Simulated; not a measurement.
**A low-energy model for CrOBr (Pmmn): bands, U and J**

Aim: U, U′ and J for the Cr d shell of CrOBr (Pmmn).

Calculated with an electronic-structure code; non-magnetic PBEsol, then constrained RPA, plane waves, PAW.

**1. The structure**

Symmetry: Pmmn, No. 59, orthorhombic system. Conventional cell: a = 3.232 Å, b = 3.863 Å, c = 8.360 Å, α = 90.00°, β = 90.00°, γ = 90.00°. Nearest to Cr lie 4 O at 1.98 to 2.01 Å and 2 Br at 2.44 Å. Nearest to Br lie 2 Cr at 2.44 Å. O has 4 Cr at 1.98 to 2.01 Å nearest. Farther neighbours and most contacts between anions are not listed.

As a file:

```cif
data_structure
_symmetry_space_group_name_H-M 'P 1'
_symmetry_Int_Tables_number 1
_cell_length_a 3.2320
_cell_length_b 3.8630
_cell_length_c 8.3600
_cell_angle_alpha 90.000
_cell_angle_beta 90.000
_cell_angle_gamma 90.000
_cell_volume 104.38
loop_
_atom_site_label
_atom_site_type_symbol
_atom_site_fract_x
_atom_site_fract_y
_atom_site_fract_z
_atom_site_occupancy
Cr1 Cr 0.50000 0.50000 0.10200 1
Cr2 Cr 0.00000 0.00000 0.89800 1
Br3 Br 0.00000 0.50000 0.32000 1
Br4 Br 0.50000 0.00000 0.68000 1
O5 O 0.00000 0.50000 0.96500 1
O6 O 0.50000 0.00000 0.03500 1
```

The cell and positions come from the Crystallography Open Database and are kept as given unless a step says otherwise. The program's search for lower electronic states was switched off, so nothing shows that the state found is the lowest. The default PAW set here is soft_2. Its files were made with PBE.

**2. PBEsol bands and orbital weights**

This step: DFT, PBEsol, plane waves, PAW.

Contents of input.yaml:

```yaml
crystal:
  lattice:
    - [0.0, 0.0, 3.232]
    - [0.0, -3.863, 0.0]
    - [8.36, 0.0, 0.0]
  atoms:
    - { symbol: Cr, position: [0.5, 0.5, 0.102] }
    - { symbol: Cr, position: [0.0, 0.0, 0.898] }
    - { symbol: Br, position: [0.0, 0.5, 0.32] }
    - { symbol: Br, position: [0.5, 0.0, 0.68] }
    - { symbol: O, position: [0.0, 0.5, 0.965] }
    - { symbol: O, position: [0.5, 0.0, 0.035] }
kpoints:
  mp_grid: { grid: [8, 6, 4] }
  band_path:
    path:
      - [[0.0, 0.0, 0.0], [0.5, 0.0, 0.0], [0.5, 0.5, 0.0], [0.0, 0.5, 0.0], [0.0, 0.0, 0.0], [0.0, 0.0, 0.5], [0.5, 0.0, 0.5], [0.5, 0.5, 0.5], [0.0, 0.5, 0.5], [0.0, 0.0, 0.5]]
      - [[0.5, 0.0, 0.0], [0.5, 0.0, 0.5]]
      - [[0.0, 0.5, 0.0], [0.0, 0.5, 0.5]]
      - [[0.5, 0.5, 0.0], [0.5, 0.5, 0.5]]
    npoints: 10
hamiltonian:
  xc: pbesol
scf:
  occupations: { method: gaussian, width: 0.08 }
  n_extra_bands: 24
  max_iter: 150
  lower_state_search: "off"
output:
  eigenvalues: true
  fatbands: true
  write_density: true
  write_potential: true
  elf: true
  volumetric_format: npy
```

Command:

```sh
dft run input.yaml --threads 4 --pin off --max-ram 9216MiB --backend cpu --events-out ev --progress --plain --runs-dir out
```

Numbers of over 12 decimals in the logs are rounded to 6 here.

Log:

```text
scf.n_extra_bands = 24 over 27 filled bands (N_el = 54.0): the run solves 51 bands
Engine: dft, x86_64-unknown-linux-gnu
Pseudopotentials: kind: paw
Pseudopotential: Cr, paw, valence charge 14, recommended cutoff 420 eV (normal), Cr.paw
Pseudopotential: Br, paw, valence charge 7, recommended cutoff 420 eV (normal), Br.paw
Pseudopotential: O, paw, valence charge 6, recommended cutoff 420 eV (normal), O.paw
Functional definition: PBEsol
  exchange = pbesol_x
  correlation = pbesol_c
Crystal: 6 atoms, lattice volume = 104.376 Å³
Basis set: ecut = 420 eV, 2061 PW (Γ)
Bands: 51, of which v1, the nominal top of the filled ones, is band 27 counted from 1 (26 counted from 0)
Symmetry: 8 space group operations
Space group: Pmmn (ITA 59), of the structure as read, at distance tolerance 4.7e-5 Å
k-points: 60 of 192
Non-local potential: Cr, projectors of the file, l = 0: 3, l = 1: 2, l = 2: 3, l = 3: 1
Non-local potential: Br, projectors of the file, l = 0: 2, l = 1: 2, l = 2: 2
Non-local potential: O, projectors of the file, l = 0: 2, l = 1: 2, l = 2: 1
PAW form: soft (Blöchl's): semilocal exchange-correlation on the pseudo side does not see the compensation charge
PAW frozen core: Cr, regenerated for the run's functional, and the local potential with it (the file was generated under x = pbe(κ = 0.804, μ = 0.219515), c = pbe(β = 0.066725))
PAW frozen core: Br, regenerated for the run's functional, and the local potential with it (the file was generated under x = pbe(κ = 0.804, μ = 0.219515), c = pbe(β = 0.066725))
PAW frozen core: O, regenerated for the run's functional, and the local potential with it (the file was generated under x = pbe(κ = 0.804, μ = 0.219515), c = pbe(β = 0.066725))
PAW one-centre angular grid: Cr, 590 points (default); XC on 64 Gauss nodes
PAW one-centre angular grid: Br, 110 points (default); XC on 64 Gauss nodes
PAW one-centre angular grid: O, 110 points (default); XC on 64 Gauss nodes
Initial density: superposition of atomic densities (neutral atoms: chi_scale 0, normalization atom), corrected by the library's trained network
Initial wavefunctions: pseudopotential atomic-orbital guess
Functional: x = pbesol(κ = 0.804, μ = 0.123457), c = pbesol(β = 0.046)
SCF iter   1: F=—  HF=-13293.393870 eV  |F-HF|=—  |Δ(HF+E_count)|=         —  Δρ=9.64e-3  dr2=6.51e-2  ethr=1.77e-3  ⟨swp⟩=6.3  Hψ=13944  notcnv=0  defer=508
preconditioner: auto → LDOS  [metal: Δε(μ)=0.005 eV  Ē_g=14.835 eV  σ=0.080 eV  W_gap=0.04  n_scr=22 (ndim 8)  ℏωp=22.4 eV  f_vac=0.098  D(μ)=19.73/eV (n_scr^D=346)  β→1.0]
SCF iter   2: F=—  HF=-13293.389851 eV  |F-HF|=—  |Δ(HF+E_count)|=   4.02e-3  Δρ=7.34e-3  dr2=2.69e-2  ethr=1.21e-4  ⟨swp⟩=2.0  Hψ=5465  notcnv=0  defer=1015
SCF iter   3: F=—  HF=-13293.387046 eV  |F-HF|=—  |Δ(HF+E_count)|=   2.80e-3  Δρ=6.93e-3  dr2=1.91e-2  ethr=4.98e-5  ⟨swp⟩=2.0  Hψ=3964  notcnv=0  defer=1015
SCF iter   4: F=—  HF=-13293.383151 eV  |F-HF|=—  |Δ(HF+E_count)|=   3.90e-3  Δρ=1.15e-3  dr2=1.60e-3  ethr=3.53e-5  ⟨swp⟩=1.0  Hψ=2044  notcnv=0  defer=1015
SCF iter   5: F=—  HF=-13293.382977 eV  |F-HF|=—  |Δ(HF+E_count)|=   1.74e-4  Δρ=8.42e-4  dr2=7.28e-4  ethr=2.96e-6  ⟨swp⟩=2.0  Hψ=2701  notcnv=0  defer=1015
SCF iter   6: F=—  HF=-13293.382911 eV  |F-HF|=—  |Δ(HF+E_count)|=   6.66e-5  Δρ=4.72e-4  dr2=2.78e-4  ethr=1.35e-6  ⟨swp⟩=1.1  Hψ=2053  notcnv=0  defer=1015
SCF iter   7: F=—  HF=-13293.382884 eV  |F-HF|=—  |Δ(HF+E_count)|=   2.64e-5  Δρ=2.12e-4  dr2=9.17e-5  ethr=5.15e-7  ⟨swp⟩=1.1  Hψ=2054  notcnv=0  defer=1015
SCF iter   8: F=—  HF=-13293.382889 eV  |F-HF|=—  |Δ(HF+E_count)|=   4.69e-6  Δρ=8.02e-5  dr2=2.01e-5  ethr=1.70e-7  ⟨swp⟩=1.2  Hψ=2070  notcnv=0  defer=1015
SCF iter   9: F=—  HF=-13293.382887 eV  |F-HF|=—  |Δ(HF+E_count)|=   1.82e-6  Δρ=2.43e-5  dr2=1.92e-6  ethr=3.71e-8  ⟨swp⟩=2.0  Hψ=2346  notcnv=0  defer=1015
SCF iter  10: F=—  HF=-13293.382887 eV  |F-HF|=—  |Δ(HF+E_count)|=   1.92e-7  Δρ=7.54e-6  dr2=1.30e-7  ethr=3.55e-9  ⟨swp⟩=2.0  Hψ=2543  notcnv=0  defer=1015
SCF iter  11: F=-13293.382887 eV  HF=-13293.382887 eV  |F-HF|=7.78e-9  |Δ(HF+E_count)|=   6.70e-9  Δρ=2.47e-6  dr2=1.11e-8  ethr=1.85e-10  ⟨swp⟩=11.3  Hψ=14279  notcnv=0
SCF 1 converged in 11 iterations: F = -13293.382887 eV  dr2 = 1.11e-8
  greatest PAW one-centre occupation: 1.000 electrons in one spin orbital (limit 2), on the Cr atom at site 1 (counted from 0), in its partial waves of l = 0
NSCF: frozen V_eff on 124 k-points
SCF converged after 11 iterations
Free energy (F): -13293.382887 eV
Harris-Foulkes:  -13293.382887 eV  (|F-HF|=7.78e-9)
Internal energy: -13293.319983 eV  (E = F + TS)
E sigma→0 (E₀):  -13293.351435 eV
Entropy (-TS):   -0.062904 eV (-10.484 meV/atom)
Fermi energy:    7.782522 eV
--- Per-component energies (eV) ---
  E_band       = -651.377188
  E_kinetic    = 1295.952636
  E_local      = -8774.318814  (includes V_loc(G=0)·N_el)
  E_nonlocal   = 400.656440
  E_hartree    = 3869.836555
  E_xc         = -941.676437
  E_vxc        = -744.246789  (∫ρ·V_xc dr)
  E_paw        = -7043.486614  (= ΣΔE_a)
  E_vpaw       = -569.092381  (= ΣTr[D̂ρ^β])
  E_aug_tail   = 0.005614  (compensation charges beyond the density's cutoff)
  E_ewald      = -2100.864479
  E_core_change = 0.575115  (= ΣΔE_core)
  E_smearing   = -0.062904  (= −TS)
  E_closure    = -0.000000  (closes the sum)
  Σ components = -13293.382887   (vs F -13293.382887, Δ=0.00e0)
--- Band table (eV; the first three rows and the last of 60) ---
  k-point 0: bands = [... 23 lower, 5.7638, 6.8252, 7.3617, 7.6667, 7.7595, 8.3315, 8.7035, 8.9632, ... 20 higher]
  k-point 1: bands = [... 23 lower, 5.7111, 6.8253, 7.3618, 7.6728, 7.7595, 8.2754, 8.7588, 8.9226, ... 20 higher]
  k-point 2: bands = [... 23 lower, 5.6405, 6.8253, 7.3619, 7.6787, 7.7594, 8.2297, 8.8037, 8.8911, ... 20 higher]
  k-point 59: bands = [... 23 lower, 4.3653, 7.3675, 7.3675, 7.6871, 7.6871, 8.1117, 8.1117, 9.4994, ... 20 higher]
```

Run time: 12 s. Hardware: 4 threads of Intel Xeon Platinum 8259CL at 2.50GHz (Skylake/Cascade Lake), shared host; peak memory 0.71 GiB; 46 s of CPU time.

In the SCF lines HF is the Harris–Foulkes energy and dr2 the Hartree energy of the density residual, in eV; the loop may stop once dr2 is under the threshold and the program's other checks hold. Hψ counts applications of the Hamiltonian.

Electronic bands along the path, in eV, zero at the Fermi level:

```csv
point,band 24,band 25,band 26,band 27,band 28,band 29,band 30,band 31
Γ,-2.02,-0.96,-0.42,-0.12,-0.02,0.55,0.92,1.18
halfway,-2.72,-0.46,0.00,0.01,0.16,0.41,0.70,0.99
X,-2.42,-0.04,-0.04,0.02,0.02,0.25,0.25,1.32
halfway,-3.00,-0.37,-0.37,-0.08,-0.08,0.19,0.19,1.66
S,-3.49,-0.40,-0.40,-0.15,-0.15,0.40,0.40,1.73
halfway,-3.59,-0.27,-0.27,-0.11,-0.11,0.39,0.39,1.50
Y,-2.33,-0.45,-0.45,0.04,0.04,0.36,0.36,2.00
halfway,-2.19,-0.43,-0.42,-0.10,0.05,0.10,0.34,1.61
Γ,-2.02,-0.96,-0.42,-0.12,-0.02,0.55,0.92,1.18
halfway,-2.07,-0.96,-0.42,-0.11,-0.02,0.49,0.98,1.14
Z,-2.14,-0.96,-0.42,-0.10,-0.02,0.45,1.02,1.11
halfway,-2.71,-0.48,0.04,0.06,0.08,0.36,0.73,0.94
U,-2.42,-0.08,-0.08,0.01,0.01,0.26,0.26,1.21
halfway,-2.97,-0.38,-0.38,-0.05,-0.05,0.13,0.13,1.54
R,-3.42,-0.41,-0.41,-0.10,-0.10,0.33,0.33,1.72
halfway,-3.35,-0.33,-0.33,0.06,0.06,0.39,0.39,1.50
T,-2.32,-0.46,-0.46,0.04,0.04,0.28,0.28,1.88
halfway,-2.27,-0.43,-0.43,-0.07,-0.01,0.05,0.39,1.45
Z,-2.14,-0.96,-0.42,-0.10,-0.02,0.45,1.02,1.11
jump to X,-2.42,-0.04,-0.04,0.02,0.02,0.25,0.25,1.32
halfway,-2.42,-0.06,-0.06,0.01,0.01,0.26,0.26,1.26
U,-2.42,-0.08,-0.08,0.01,0.01,0.26,0.26,1.21
jump to Y,-2.33,-0.45,-0.45,0.04,0.04,0.36,0.36,2.00
halfway,-2.33,-0.45,-0.45,0.04,0.04,0.32,0.32,1.94
T,-2.32,-0.46,-0.46,0.04,0.04,0.28,0.28,1.88
jump to S,-3.49,-0.40,-0.40,-0.15,-0.15,0.40,0.40,1.73
```

Of the projections kept (Cr 3d, Br 4p, O 2p), the largest for each band there; the rest of the weight can lie on other orbitals:

| point | band 24 | band 25 | band 26 | band 27 | band 28 | band 29 | band 30 | band 31 |
| --- | --- | --- | --- | --- | --- | --- | --- | --- |
| Γ | Br 4p 0.73 | Cr 3d 1.00 | Cr 3d 0.94 | Cr 3d 0.72 | Cr 3d 1.00 | Cr 3d 0.78 | Cr 3d 0.71 | Cr 3d 0.75 |
| X | Br 4p 0.84 | Cr 3d 0.94 | Cr 3d 0.94 | Cr 3d 0.85 | Cr 3d 0.85 | Cr 3d 0.76 | Cr 3d 0.76 | Cr 3d 0.76 |
| S | Br 4p 0.89 | Cr 3d 0.92 | Cr 3d 0.92 | Cr 3d 0.87 | Cr 3d 0.87 | Cr 3d 0.83 | Cr 3d 0.83 | Cr 3d 0.64 |
| Y | Br 4p 0.72 | Cr 3d 0.90 | Cr 3d 0.90 | Cr 3d 0.88 | Cr 3d 0.88 | Cr 3d 0.75 | Cr 3d 0.75 | Cr 3d 0.66 |
| Γ | Br 4p 0.73 | Cr 3d 1.00 | Cr 3d 0.94 | Cr 3d 0.72 | Cr 3d 1.00 | Cr 3d 0.78 | Cr 3d 0.71 | Cr 3d 0.75 |
| Z | Br 4p 0.74 | Cr 3d 1.00 | Cr 3d 0.95 | Cr 3d 0.73 | Cr 3d 1.00 | Cr 3d 0.81 | Cr 3d 0.70 | Cr 3d 0.78 |

ELF in the ac plane at fractional y = 0.000, with atoms of Cr and Br and O within 0.2 Å of it. It is the smooth field of the valence electrons, not physical close to the nuclei.

Values, 24 rows by 14 columns, each cell a mean:
```
0.69 0.53 0.27 0.17 0.46 0.76 0.79 0.78 0.79 0.72 0.39 0.17 0.30 0.58
0.91 0.84 0.63 0.31 0.17 0.34 0.47 0.50 0.46 0.29 0.17 0.36 0.67 0.86
0.93 0.88 0.70 0.37 0.12 0.12 0.16 0.17 0.16 0.11 0.15 0.42 0.74 0.90
0.79 0.67 0.40 0.16 0.12 0.25 0.33 0.35 0.33 0.22 0.12 0.19 0.44 0.70
0.32 0.23 0.17 0.27 0.54 0.72 0.75 0.75 0.75 0.69 0.49 0.25 0.17 0.25
0.15 0.21 0.42 0.69 0.83 0.81 0.69 0.62 0.71 0.83 0.82 0.65 0.37 0.19
0.17 0.32 0.63 0.82 0.83 0.50 0.17 0.09 0.19 0.59 0.84 0.80 0.58 0.28
0.13 0.33 0.66 0.82 0.75 0.25 0.02 0.01 0.02 0.35 0.79 0.81 0.61 0.27
0.09 0.26 0.60 0.81 0.84 0.61 0.31 0.22 0.34 0.68 0.84 0.79 0.55 0.21
0.06 0.17 0.48 0.74 0.85 0.87 0.84 0.82 0.84 0.87 0.83 0.71 0.43 0.13
0.03 0.08 0.28 0.54 0.72 0.81 0.84 0.85 0.84 0.79 0.69 0.50 0.24 0.06
0.01 0.02 0.07 0.18 0.36 0.52 0.60 0.63 0.60 0.49 0.32 0.16 0.06 0.02
0.01 0.01 0.01 0.02 0.04 0.08 0.12 0.14 0.12 0.07 0.03 0.02 0.01 0.01
0.02 0.02 0.01 0.01 0.01 0.01 0.01 0.01 0.01 0.01 0.01 0.01 0.01 0.02
0.03 0.03 0.02 0.02 0.01 0.01 0.01 0.00 0.01 0.01 0.01 0.02 0.02 0.03
0.04 0.04 0.03 0.02 0.02 0.01 0.01 0.01 0.01 0.01 0.02 0.02 0.03 0.04
0.04 0.03 0.03 0.02 0.02 0.01 0.01 0.01 0.01 0.01 0.02 0.02 0.03 0.03
0.03 0.03 0.02 0.02 0.01 0.01 0.01 0.02 0.01 0.01 0.01 0.02 0.02 0.03
0.02 0.02 0.02 0.02 0.02 0.04 0.06 0.07 0.06 0.04 0.02 0.02 0.02 0.02
0.01 0.01 0.02 0.04 0.11 0.22 0.31 0.34 0.30 0.19 0.09 0.04 0.02 0.01
0.02 0.03 0.08 0.21 0.44 0.63 0.72 0.74 0.71 0.60 0.39 0.19 0.07 0.03
0.04 0.07 0.19 0.45 0.69 0.79 0.78 0.76 0.78 0.78 0.66 0.41 0.16 0.06
0.08 0.09 0.23 0.55 0.78 0.76 0.56 0.43 0.60 0.79 0.76 0.49 0.19 0.09
0.21 0.14 0.14 0.42 0.78 0.79 0.60 0.48 0.64 0.81 0.73 0.36 0.13 0.15
```
Columns run along a (3.2 Å), rows up along c (8.4 Å). Atoms in or near the plane, at fractional coordinates: Cr at (0.00, 0.90), Br at (0.50, 0.68), O at (0.50, 0.04).

Electrostatic potential energy in the ac plane at fractional y = 0.000, with atoms of Cr and Br and O within 0.2 Å of it. With pseudopotentials it is smooth inside the atoms' cores, unlike the true potential.

Ten even steps from '0' (-61 eV) to '9' (12 eV), each cell a mean:
```
44467886556887644
33346889999886433
33345789999875433
33456889999886543
66778888888888776
88888753223578888
99987410000147899
99986200000026899
99997510000157999
99999865445689999
99999998888999999
99999999999999999
99999999999999999
99999999999999999
99999999999999999
99999999999999999
99999999999999999
99999999999999999
99999999999999999
99999999999999999
99999999999999999
99999975445799999
99999743113479999
77889743223479887
```
Columns run along a (3.2 Å; values clipped at the 3rd and 97th percentile), rows up along c (8.4 Å). Atoms in or near the plane, at fractional coordinates: Cr at (0.00, 0.90), Br at (0.50, 0.68), O at (0.50, 0.04).

(Part 1 of 2 ends here.)

[Paths, hosts, dates, memory and timing lines, banners, echoed tables and standing remarks are left out of the program output.]

[Logs are printed without paths, hosts, clocks, repeated set-up lines and the standing remarks that a program may print on its own settings, such as how far it seeks lower states.]

[Runs of the session that timed out or met a known fault of the program may be left out.]

[Hosts, paths, dates, database ids (printed as entryN), source tags and the programs' standing remarks are cut or masked in the printed files.]
